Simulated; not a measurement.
## The self-interstitial I_i (8-fold void) in NaI (Fm-3m) at charge 0

Wanted: the geometry of I_i (8-fold void) at charge 0 in NaI (Fm-3m), and the states that it brings. We take a cell of 54 host atoms with 1 I put in.

Calculated with an electronic-structure code; plane-wave PAW DFT, PBEsol; relaxation and single points of a defect supercell.

**1. Set-up**

The cell holds 55 atoms: 27 Na and 28 I. Cell: a = 13.582 Å, b = 13.582 Å, c = 13.582 Å, α = 60.0°, β = 60.0°, γ = 60.0°. It derives from NaI (space group Fm-3m). Nearest the centre at fractional (0.750, 0.083, 0.750): I55 at 0.00 Å, I54 at 2.77 Å, Na41 at 2.77 Å, Na5 at 2.77 Å, I24 at 2.77 Å, Na37 at 2.77 Å, I40 at 2.77 Å, Na47 at 2.77 Å.

Known beforehand: the electronic dielectric constant, 3.48, and the static one, 7.34, from a response run on this crystal (DFPT, PBEsol) at that run's own cell.

The cell's shortest repeat is 13.6 Å.

The total moment is held at 1 μB.

**2. Relaxation, PBEsol**

Each atom starts 0.05 Å or so off its site in a random direction: a symmetric start keeps its symmetry, and would miss off-centre moves and Jahn–Teller distortions. Forces are taken at one point at (¼, ¼, ¼). The electron count is odd, so at least one spin is unpaired; this run locks the moment at 1 μB.

Input file q0_M1.relax/input.yaml:

```yaml
crystal:
  lattice:
    - [0.0, 9.60390783, 9.60390783]
    - [9.60390783, 0.0, 9.60390783]
    - [9.60390783, 9.60390783, 0.0]
  atoms:
    - { symbol: Na, position: [0.0, 0.0, 0.0] }
    - { symbol: I, position: [0.16666667, 0.16666667, 0.16666667] }
    - { symbol: Na, position: [0.0, 0.0, 0.33333333] }
    - { symbol: I, position: [0.16666667, 0.16666667, 0.5] }
    - { symbol: Na, position: [0.0, 0.0, 0.66666667] }
    - { symbol: I, position: [0.16666667, 0.16666667, 0.83333333] }
    - { symbol: Na, position: [0.0, 0.33333333, 0.0] }
    - { symbol: I, position: [0.16666667, 0.5, 0.16666667] }
    - { symbol: Na, position: [0.0, 0.33333333, 0.33333333] }
    - { symbol: I, position: [0.16666667, 0.5, 0.5] }
    - { symbol: Na, position: [0.0, 0.33333333, 0.66666667] }
    - { symbol: I, position: [0.16666667, 0.5, 0.83333333] }
    - { symbol: Na, position: [0.0, 0.66666667, 0.0] }
    - { symbol: I, position: [0.16666667, 0.83333333, 0.16666667] }
    - { symbol: Na, position: [0.0, 0.66666667, 0.33333333] }
    - { symbol: I, position: [0.16666667, 0.83333333, 0.5] }
    - { symbol: Na, position: [0.0, 0.66666667, 0.66666667] }
    - { symbol: I, position: [0.16666667, 0.83333333, 0.83333333] }
    - { symbol: Na, position: [0.33333333, 0.0, 0.0] }
    - { symbol: I, position: [0.5, 0.16666667, 0.16666667] }
    - { symbol: Na, position: [0.33333333, 0.0, 0.33333333] }
    - { symbol: I, position: [0.5, 0.16666667, 0.5] }
    - { symbol: Na, position: [0.33333333, 0.0, 0.66666667] }
    - { symbol: I, position: [0.5, 0.16666667, 0.83333333] }
    - { symbol: Na, position: [0.33333333, 0.33333333, 0.0] }
    - { symbol: I, position: [0.5, 0.5, 0.16666667] }
    - { symbol: Na, position: [0.33333333, 0.33333333, 0.33333333] }
    - { symbol: I, position: [0.5, 0.5, 0.5] }
    - { symbol: Na, position: [0.33333333, 0.33333333, 0.66666667] }
    - { symbol: I, position: [0.5, 0.5, 0.83333333] }
    - { symbol: Na, position: [0.33333333, 0.66666667, 0.0] }
    - { symbol: I, position: [0.5, 0.83333333, 0.16666667] }
    - { symbol: Na, position: [0.33333333, 0.66666667, 0.33333333] }
    - { symbol: I, position: [0.5, 0.83333333, 0.5] }
    - { symbol: Na, position: [0.33333333, 0.66666667, 0.66666667] }
    - { symbol: I, position: [0.5, 0.83333333, 0.83333333] }
    - { symbol: Na, position: [0.66666667, 0.0, 0.0] }
    - { symbol: I, position: [0.83333333, 0.16666667, 0.16666667] }
    - { symbol: Na, position: [0.66666667, 0.0, 0.33333333] }
    - { symbol: I, position: [0.83333333, 0.16666667, 0.5] }
    - { symbol: Na, position: [0.66666667, 0.0, 0.66666667] }
    - { symbol: I, position: [0.83333333, 0.16666667, 0.83333333] }
    - { symbol: Na, position: [0.66666667, 0.33333333, 0.0] }
    - { symbol: I, position: [0.83333333, 0.5, 0.16666667] }
    - { symbol: Na, position: [0.66666667, 0.33333333, 0.33333333] }
    - { symbol: I, position: [0.83333333, 0.5, 0.5] }
    - { symbol: Na, position: [0.66666667, 0.33333333, 0.66666667] }
    - { symbol: I, position: [0.83333333, 0.5, 0.83333333] }
    - { symbol: Na, position: [0.66666667, 0.66666667, 0.0] }
    - { symbol: I, position: [0.83333333, 0.83333333, 0.16666667] }
    - { symbol: Na, position: [0.66666667, 0.66666667, 0.33333333] }
    - { symbol: I, position: [0.83333333, 0.83333333, 0.5] }
    - { symbol: Na, position: [0.66666667, 0.66666667, 0.66666667] }
    - { symbol: I, position: [0.83333333, 0.83333333, 0.83333333] }
    - { symbol: I, position: [0.75, 0.083333, 0.75] }
  host:
    repeats: [3, 3, 3]
    atoms:
      - { symbol: Na, position: [0.0, 0.0, 0.0] }
      - { symbol: I, position: [0.5, 0.5, 0.5] }
basis:
  ecutwfc: 420
  xc_grid: 2
hamiltonian:
  xc: pbesol
  pseudopotentials: { kind: paw, paw: { folder: soft_1 }, xc_functional: pbe }
kpoints:
  mp_grid: { grid: [1, 1, 1], shift: [0.25, 0.25, 0.25] }
magnetization:
  spin_polarized: true
  initial_magnetization: 1
  spin_locking: { lock_magnetization: hard }
scf:
  occupations: { method: fixed }
  max_iter: 80
output:
  forces: true
  charged_corrections:
    epsilon: 3.48
    static_epsilon: 7.34
    defect_position: [0.75, 0.083333, 0.75]
relax:
  f_tol: 0.02
  max_steps: 80
  random_displacement: { amplitude: 0.05, seed: 9227 }
checkpoint:
  write: "../q0_M1.relax.run"
  compress: false
  write_wavefunctions: true
  write_every: 100000
```

Command:

```sh
$ dft run input.yaml --threads 4 --pin off --max-ram 15073MiB --backend cpu --events-out ev --progress --plain --runs-dir out
```

Numbers of over 12 decimals in the logs are rounded to 6 here.

Output:

```text
[... repeated set-up lines and file paths are left out, and long positions are rounded to six places ...]
Engine: dft, aarch64-unknown-linux-gnu
Pseudopotentials: kind: paw
Pseudopotential: Na, paw, valence charge 9, recommended cutoff 420 eV (normal), soft_1/Na.paw
Pseudopotential: I, paw, valence charge 17, recommended cutoff 420 eV (normal), soft_1/I.paw
Functional definition: PBEsol
  exchange = pbesol_x
  correlation = pbesol_c
Crystal: 55 atoms, lattice volume = 1771.634 Å³
Basis set: ecut = 420 eV, 34621 PW (Γ), exchange–correlation on 192×192×192 points (8 copies of the dense FFT grid, shifted against one another)
Bands: 432, of which v1, the nominal top of the filled ones, is band 360 counted from 1 (359 counted from 0)
Symmetry: 1 space group operations
k-points: 1
Non-local potential: Na, projectors of the file, l = 0: 3, l = 1: 2, l = 2: 1
Non-local potential: I, projectors of the file, l = 0: 2, l = 1: 2, l = 2: 2, l = 3: 1
PAW form: soft (Blöchl's): semilocal exchange-correlation on the pseudo side does not see the compensation charge
PAW frozen core: Na, regenerated for the run's functional, and the local potential with it (the file was generated under x = pbe(κ = 0.804, μ = 0.219515), c = pbe(β = 0.066725))
PAW frozen core: I, regenerated for the run's functional, and the local potential with it (the file was generated under x = pbe(κ = 0.804, μ = 0.219515), c = pbe(β = 0.066725))
PAW one-centre angular grid: Na, 110 points (default); XC on 64 Gauss nodes
PAW one-centre angular grid: I, 590 points (default); XC on 64 Gauss nodes
Initial density: superposition of atomic densities (chi_scale 0.1, normalization cell, long waves kept (reshape's long-wave potential 0.19 eV rms))
Starting moments: Σ|m| = 1 μB on 55 of 55 sites
Initial wavefunctions: pseudopotential atomic-orbital guess
Functional: x = pbesol(κ = 0.804, μ = 0.123457), c = pbesol(β = 0.046)
SCF iter   1: F=—  HF=-248048.832985 eV  |F-HF|=—  |Δ(HF+E_count)|=         —  Δρ=3.18e-2 (↑3.00e-2 ↓3.18e-2)  dr2=7.29e1  dr2_m=6.00e-2  M=1.000 μB ∫|m|=1.027 μB  β_m=0.30  ethr=3.10e-3  ⟨swp⟩=4.0  Hψ=2486  notcnv=0  defer=136
preconditioner: auto → Resta (q_TF=auto, 2.348 Å⁻¹)  ε∞=3.7  [insulator: Δε(μ)=0.107 eV  Ē_g=6.940 eV  n_scr=386 (ndim 8)  ℏωp=11.5 eV  f_vac=0.005  ε∞_Penn≈3.7]
spin=Collinear: Resta preconditioning applied to the charge; magnetization (m = ρ↑ − ρ↓) channel mixes plain (no charge-response kernel on spin).
SCF iter   2: F=—  HF=-248028.722387 eV  |F-HF|=—  |Δ(HF+E_count)|=    2.01e1  Δρ=1.92e-2 (↑1.79e-2 ↓1.92e-2)  dr2=2.89e1  dr2_m=3.86e-2  M=1.000 μB ∫|m|=1.042 μB  β_m=0.53  ethr=3.10e-3  ⟨swp⟩=3.0  Hψ=1358  notcnv=0  defer=139
SCF iter   3: F=—  HF=-248016.191412 eV  |F-HF|=—  |Δ(HF+E_count)|=    1.25e1  Δρ=3.77e-3 (↑3.69e-3 ↓3.77e-3)  dr2=1.43e0  dr2_m=3.12e-3  M=1.000 μB ∫|m|=1.076 μB  β_m=0.76  ethr=3.10e-3  ⟨swp⟩=3.0  Hψ=1371  notcnv=0  defer=139
SCF iter   4: F=—  HF=-248015.709327 eV  |F-HF|=—  |Δ(HF+E_count)|=   4.82e-1  Δρ=1.17e-3 (↑1.05e-3 ↓1.17e-3)  dr2=2.11e-1  dr2_m=1.37e-3  M=1.000 μB ∫|m|=1.087 μB  β_m=0.77  ethr=1.99e-4  ⟨swp⟩=3.5  Hψ=1703  notcnv=0  defer=141
SCF iter   5: F=—  HF=-248015.666391 eV  |F-HF|=—  |Δ(HF+E_count)|=   4.29e-2  Δρ=1.15e-3 (↑4.50e-4 ↓1.15e-3)  dr2=5.96e-2  dr2_m=4.41e-3  M=1.000 μB ∫|m|=1.090 μB  β_m=0.83  ethr=2.93e-5  ⟨swp⟩=4.0  Hψ=1412  notcnv=0  defer=141
SCF iter   6: F=—  HF=-248015.671523 eV  |F-HF|=—  |Δ(HF+E_count)|=   5.13e-3  Δρ=1.54e-3 (↑2.00e-4 ↓1.54e-3)  dr2=7.27e-2  dr2_m=9.14e-3  M=1.000 μB ∫|m|=1.082 μB  β_m=0.63  ethr=8.29e-6  ⟨swp⟩=4.0  Hψ=1518  notcnv=0  defer=141
SCF iter   7: F=—  HF=-248015.668292 eV  |F-HF|=—  |Δ(HF+E_count)|=   3.23e-3  Δρ=7.15e-4 (↑8.68e-5 ↓7.15e-4)  dr2=1.68e-2  dr2_m=2.00e-3  M=1.000 μB ∫|m|=1.087 μB  β_m=0.82  ethr=8.29e-6  ⟨swp⟩=2.5  Hψ=1078  notcnv=0  defer=141
SCF iter   8: F=—  HF=-248015.667932 eV  |F-HF|=—  |Δ(HF+E_count)|=   3.60e-4  Δρ=9.26e-5 (↑4.10e-5 ↓9.26e-5)  dr2=3.70e-4  dr2_m=3.01e-5  M=1.000 μB ∫|m|=1.091 μB  β_m=0.91  ethr=2.34e-6  ⟨swp⟩=2.5  Hψ=959  notcnv=0  defer=141
SCF iter   9: F=—  HF=-248015.666721 eV  |F-HF|=—  |Δ(HF+E_count)|=   1.21e-3  Δρ=2.95e-5 (↑1.30e-5 ↓2.95e-5)  dr2=3.87e-5  dr2_m=2.73e-6  M=1.000 μB ∫|m|=1.092 μB  β_m=0.88  ethr=5.15e-8  ⟨swp⟩=3.0  Hψ=1510  notcnv=0  defer=141
SCF iter  10: F=—  HF=-248015.666730 eV  |F-HF|=—  |Δ(HF+E_count)|=   8.68e-6  Δρ=1.07e-5 (↑4.34e-6 ↓1.07e-5)  dr2=4.43e-6  dr2_m=3.42e-7  M=1.000 μB ∫|m|=1.092 μB  β_m=0.93  ethr=1.39e-9  ⟨swp⟩=5.0  Hψ=2944  notcnv=0
SCF iter  11: F=—  HF=-248015.666732 eV  |F-HF|=—  |Δ(HF+E_count)|=   1.56e-6  Δρ=6.51e-6 (↑1.61e-6 ↓6.51e-6)  dr2=1.37e-6  dr2_m=1.62e-7  M=1.000 μB ∫|m|=1.092 μB  β_m=0.85  ethr=6.16e-10  ⟨swp⟩=4.0  Hψ=2345  notcnv=0
SCF iter  12: F=—  HF=-248015.666732 eV  |F-HF|=—  |Δ(HF+E_count)|=   1.35e-7  Δρ=6.19e-6 (↑5.42e-7 ↓6.19e-6)  dr2=1.24e-6  dr2_m=1.52e-7  M=1.000 μB ∫|m|=1.092 μB  β_m=0.93  ethr=1.90e-10  ⟨swp⟩=3.5  Hψ=2254  notcnv=0
SCF iter  13: F=-248015.666732 eV  HF=-248015.666732 eV  |F-HF|=7.33e-9  |Δ(HF+E_count)|=   2.37e-8  Δρ=6.51e-7 (↑1.96e-7 ↓6.51e-7)  dr2=1.68e-8  dr2_m=1.60e-9  M=1.000 μB ∫|m|=1.092 μB  ethr=1.73e-10  ⟨swp⟩=3.0  Hψ=1651  notcnv=0
SCF 1 converged in 13 iterations: F = -248015.666732 eV  dr2 = 1.68e-8
  greatest PAW one-centre occupation: 0.999 electrons in one spin orbital (limit 2), on the I atom at site 54 (counted from 0), in its partial waves of l = 2
relax step   1: F+E_penalty+E_count = -248015.66673182 eV  Δ(F+E_penalty+E_count) = +0.000e0 eV  max|allowed force component| = 2.815e0 eV/Å  Δτ_max = 0.0000 Å  (13 SCF iters, dr2 threshold 1.00e-5 eV, accepted)
[... the SCF cycles and remarks between the steps are left out from here to the last step ...]
relax step   2: F+E_penalty+E_count = -248018.30006805 eV  Δ(F+E_penalty+E_count) = -2.633e0 eV  max|allowed force component| = 1.522e0 eV/Å  Δτ_max = 0.1950 Å  (6 SCF iters, dr2 threshold 1.00e-4 eV, accepted)
relax step   3: F+E_penalty+E_count = -248019.66035675 eV  Δ(F+E_penalty+E_count) = -1.360e0 eV  max|allowed force component| = 8.367e-1 eV/Å  Δτ_max = 0.1949 Å  (5 SCF iters, dr2 threshold 1.00e-4 eV, accepted)
relax step   4: F+E_penalty+E_count = -248020.30371563 eV  Δ(F+E_penalty+E_count) = -6.434e-1 eV  max|allowed force component| = 4.463e-1 eV/Å  Δτ_max = 0.1948 Å  (5 SCF iters, dr2 threshold 1.00e-4 eV, accepted)
relax step   5: F+E_penalty+E_count = -248020.61940349 eV  Δ(F+E_penalty+E_count) = -3.157e-1 eV  max|allowed force component| = 2.468e-1 eV/Å  Δτ_max = 0.2000 Å  (6 SCF iters, dr2 threshold 5.67e-5 eV, accepted)
[...]
relax step  13: F+E_penalty+E_count = -248020.97796863 eV  Δ(F+E_penalty+E_count) = +2.162e-3 eV  max|allowed force component| = 1.152e-1 eV/Å  Δτ_max = 0.1764 Å  (8 SCF iters, rejected (line search))
relax step  14: F+E_penalty+E_count = -248020.98409117 eV  Δ(F+E_penalty+E_count) = -3.961e-3 eV  max|allowed force component| = 8.806e-3 eV/Å  Δτ_max = 0.0882 Å  (7 SCF iters, accepted)
relax step  15: F+E_penalty+E_count = -248020.98509582 eV  Δ(F+E_penalty+E_count) = -1.005e-3 eV  max|allowed force component| = 2.996e-2 eV/Å  Δτ_max = 0.0975 Å  (7 SCF iters, accepted)
relax step  16: F+E_penalty+E_count = -248020.98588056 eV  Δ(F+E_penalty+E_count) = -7.847e-4 eV  max|allowed force component| = 2.152e-2 eV/Å  Δτ_max = 0.0178 Å  (6 SCF iters, accepted)
relax step  17: F+E_penalty+E_count = -248020.98840167 eV  Δ(F+E_penalty+E_count) = -2.521e-3 eV  max|allowed force component| = 8.679e-3 eV/Å  Δτ_max = 0.0726 Å  (7 SCF iters, accepted)
relax step  18: F+E_penalty+E_count = -248020.99103481 eV  Δ(F+E_penalty+E_count) = -2.633e-3 eV  max|allowed force component| = 3.538e-2 eV/Å  Δτ_max = 0.1958 Å  (8 SCF iters, accepted)
relax step  19: F+E_penalty+E_count = -248020.99307509 eV  Δ(F+E_penalty+E_count) = -2.040e-3 eV  max|allowed force component| = 3.005e-2 eV/Å  Δτ_max = 0.0188 Å  (6 SCF iters, accepted)
relax step  20: F+E_penalty+E_count = -248020.99464929 eV  Δ(F+E_penalty+E_count) = -1.574e-3 eV  max|allowed force component| = 8.292e-3 eV/Å  Δτ_max = 0.0510 Å  (6 SCF iters, dr2 threshold 6.51e-7 eV, accepted)
relax step  21: F+E_penalty+E_count = -248020.99464930 eV  Δ(F+E_penalty+E_count) = -1.109e-8 eV  max|allowed force component| = 8.359e-3 eV/Å  Δτ_max = 0.0000 Å  (2 SCF iters, accepted)
SCF iter   1: F=—  HF=-248021.013471 eV  |F-HF|=—  |Δ(HF+E_count)|=         —  Δρ=1.52e-3 (↑1.20e-3 ↓1.52e-3)  dr2=6.83e-2  dr2_m=4.25e-3  M=1.000 μB ∫|m|=1.109 μB  β_m=0.30  ethr=1.03e-4  ⟨swp⟩=7.0  Hψ=1844  notcnv=0  defer=141
SCF iter   2: F=—  HF=-248021.003989 eV  |F-HF|=—  |Δ(HF+E_count)|=   9.48e-3  Δρ=1.09e-3 (↑8.61e-4 ↓1.09e-3)  dr2=3.15e-2  dr2_m=2.23e-3  M=1.000 μB ∫|m|=1.110 μB  β_m=0.63  ethr=9.50e-6  ⟨swp⟩=2.5  Hψ=1049  notcnv=0  defer=141
SCF iter   3: F=—  HF=-248020.996871 eV  |F-HF|=—  |Δ(HF+E_count)|=   7.12e-3  Δρ=8.96e-5 (↑8.12e-5 ↓8.96e-5)  dr2=3.17e-4  dr2_m=4.43e-5  M=1.000 μB ∫|m|=1.110 μB  β_m=0.69  ethr=4.39e-6  ⟨swp⟩=3.0  Hψ=2151  notcnv=0  defer=141
SCF iter   4: F=—  HF=-248020.996961 eV  |F-HF|=—  |Δ(HF+E_count)|=   8.91e-5  Δρ=2.79e-5 (↑2.70e-5 ↓2.79e-5)  dr2=3.59e-5  dr2_m=4.15e-6  M=1.000 μB ∫|m|=1.110 μB  β_m=0.78  ethr=4.41e-8  ⟨swp⟩=2.5  Hψ=1441  notcnv=0  defer=141
SCF iter   5: F=—  HF=-248020.995539 eV  |F-HF|=—  |Δ(HF+E_count)|=   1.42e-3  Δρ=6.36e-6 (↑6.36e-6 ↓6.30e-6)  dr2=3.62e-6  dr2_m=1.32e-7  M=1.000 μB ∫|m|=1.110 μB  β_m=0.80  ethr=4.99e-9  ⟨swp⟩=3.0  Hψ=1404  notcnv=0  defer=141
SCF iter   6: F=—  HF=-248020.995540 eV  |F-HF|=—  |Δ(HF+E_count)|=   1.38e-6  Δρ=1.82e-6 (↑1.82e-6 ↓1.79e-6)  dr2=2.59e-7  dr2_m=2.33e-9  M=1.000 μB ∫|m|=1.110 μB  β_m=0.90  ethr=5.04e-10  ⟨swp⟩=2.5  Hψ=1335  notcnv=0  defer=141
SCF iter   7: F=-248020.995540 eV  HF=-248020.995540 eV  |F-HF|=1.08e-9  |Δ(HF+E_count)|=   2.14e-7  Δρ=5.19e-7 (↑5.01e-7 ↓5.19e-7)  dr2=2.80e-8  dr2_m=1.08e-10  M=1.000 μB ∫|m|=1.110 μB  ethr=1.39e-11  ⟨swp⟩=4.0  Hψ=2531  notcnv=0
SCF 22 converged in 7 iterations: F = -248020.995540 eV  dr2 = 2.80e-8
relax step  22: F+E_penalty+E_count = -248020.99554025 eV  Δ(F+E_penalty+E_count) = -8.909e-4 eV  max|allowed force component| = 1.357e-2 eV/Å  Δτ_max = 0.1156 Å  (7 SCF iters, accepted)
NSCF: frozen V_eff on 1 k-points
the band table was solved once a step of the walk had ended and its energy, with any forces and stress, was formed, with the checks that follow a solve (3843 applications of the Hamiltonian). They found nothing against the state; [...]
SCF converged after 7 iterations
Stability checked in part: among states of this total moment the steps that led to this state did not find it unstable. No probe was made; neither looks for a lower state of another moment (fixed_total_moment; see scf.lower_state_search)
Magnetization: 1.0000 μB (360.0000 up, 359.0000 down)
Absolute magnetization: 1.0735 μB (∫|ρ↑−ρ↓|, with the PAW one-centre terms)
Spin contamination: 0.0010 ħ² per cell (⟨S²⟩ above its minimum at these occupations)
Per-site moments (μB) at R_I (Å): [(-4.678095046066463e-5, 1.294247), (-0.00041435, 1.296871), (-4.3893175214175615e-5, 1.296871), [... 52 left out ...]
Free energy (F): -248020.995540 eV
Harris-Foulkes:  -248020.995540 eV  (|F-HF|=1.08e-9)
Internal energy: -248020.995540 eV  (E = F + TS)
E sigma→0 (E₀):  -248020.995540 eV
Fermi energy:    5.535973 (↑ 5.535973, ↓ 3.850575) eV
--- Per-component energies (eV) ---
  E_band       = -16615.119058
  E_kinetic    = 7546.748405
  E_local      = -100070.425664  (includes V_loc(G=0)·N_el)
  E_nonlocal   = 10853.771144
  E_hartree    = 40679.366432
  E_xc         = -3993.191395
  E_vxc        = -4389.055009  (∫ρ·V_xc dr)
  E_paw        = -139398.394752  (= ΣΔE_a)
  E_vpaw       = -11914.816811  (= ΣTr[D̂ρ^β])
  E_aug_tail   = -0.068710  (compensation charges beyond the density's cutoff)
  E_ewald      = -63651.817538
  E_core_change = 13.016537  (= ΣΔE_core)
  E_smearing   = -0.000000  (= −TS)
  E_closure    = -0.000000  (closes the sum)
  Σ components = -248020.995540   (vs F -248020.995540, Δ=0.00e0)
--- Forces (eV/Å), atoms counted from 1 ---
  atom   1  Na     0.00028871    -0.00147641     0.00061201
  atom   2  I      0.00041828    -0.00128531    -0.00025413
  [... 2 atoms left out ...]
  atom   5  Na    -0.00046740    -0.00037577    -0.00068282
  [... 18 atoms left out ...]
  atom  24  I      0.00757418    -0.00785538     0.00410606
  [... 12 atoms left out ...]
  atom  37  Na     0.00817671    -0.00737372    -0.00078779
  [... 2 atoms left out ...]
  atom  40  I      0.00025675     0.00018426    -0.00048173
  atom  41  Na     0.01176260    -0.00782269     0.00020122
  atom  42  I     -0.00003200     0.00145831     0.00219085
  [... 4 atoms left out ...]
  atom  47  Na    -0.00111247     0.00044745    -0.00005468
  [... 4 atoms left out ...]
  atom  52  I     -0.00256202     0.00120269    -0.00067295
  [... 1 atom left out ...]
  atom  54  I     -0.00010177     0.00000646     0.00222826
  atom  55  I     -0.01139305     0.00667564     0.00163185
  max |Σ_I F_I| component: 1.65e-4 eV/Å
--- Band table (eV) ---
  k-point 0 ↑: bands = ["-46.7815", "-46.7046", "-46.6960", "-46.6864", [... 424 left out ...] "11.3913", "11.4375", "11.4752", "11.4937"]
  k-point 0 ↓: bands = ["-46.7815", "-46.7047", "-46.6961", "-46.6864", [... 424 left out ...] "11.3964", "11.4404", "11.4824", "11.4953"]
--- Relaxed structure (22 steps of the walk, 21 accepted, 0 SCFs on fresh bases) ---
  F+E_penalty+E_count = -248020.99554025 eV   max|allowed force component| = 1.357e-2 eV/Å
  atoms:
    - { symbol: Na, position: [0.011616, -0.000359, -0.005526] }
    - { symbol: I, position: [0.175180, 0.163448, 0.169620] }
    [... 2 atoms left out ...]
    - { symbol: Na, position: [0.008077, -0.003599, 0.663707] }
    [... 18 atoms left out ...]
    - { symbol: I, position: [0.347792, 0.330190, 0.826840] }
    [... 12 atoms left out ...]
    - { symbol: Na, position: [0.690062, -0.019007, 0.016804] }
    [... 2 atoms left out ...]
    - { symbol: I, position: [0.842493, 0.161538, 0.495233] }
    - { symbol: Na, position: [0.689982, -0.019194, 0.644369] }
    - { symbol: I, position: [0.842938, 0.161240, 0.832654] }
    [... 4 atoms left out ...]
    - { symbol: Na, position: [0.660129, 0.324178, 0.674024] }
    [... 4 atoms left out ...]
    - { symbol: I, position: [0.842018, 0.828815, 0.484897] }
    [... 1 atom left out ...]
    - { symbol: I, position: [0.843180, 0.827950, 0.830388] }
    - { symbol: I, position: [0.579217, 0.088386, 0.832350] }
```

It took 26 min on 4 threads of Arm Neoverse V2, shared host; peak memory 7.4 GiB; 1.7 h of CPU time.

(Continued in part 2 of 2.)

[Logs are printed without paths, hosts, clocks, repeated set-up lines and the standing remarks that a program may print on its own settings, such as how far it seeks lower states.]

[Hosts, paths, dates, database ids (printed as entryN), source tags and the programs' standing remarks are cut or masked in the printed files.]

[A defect's name tells the site on which it was built; relaxed atoms can leave that site.]

[For some hosts the program warned that the k-mesh of the response run may be too coarse for force constants and the static dielectric constant; such warnings are not shown here.]
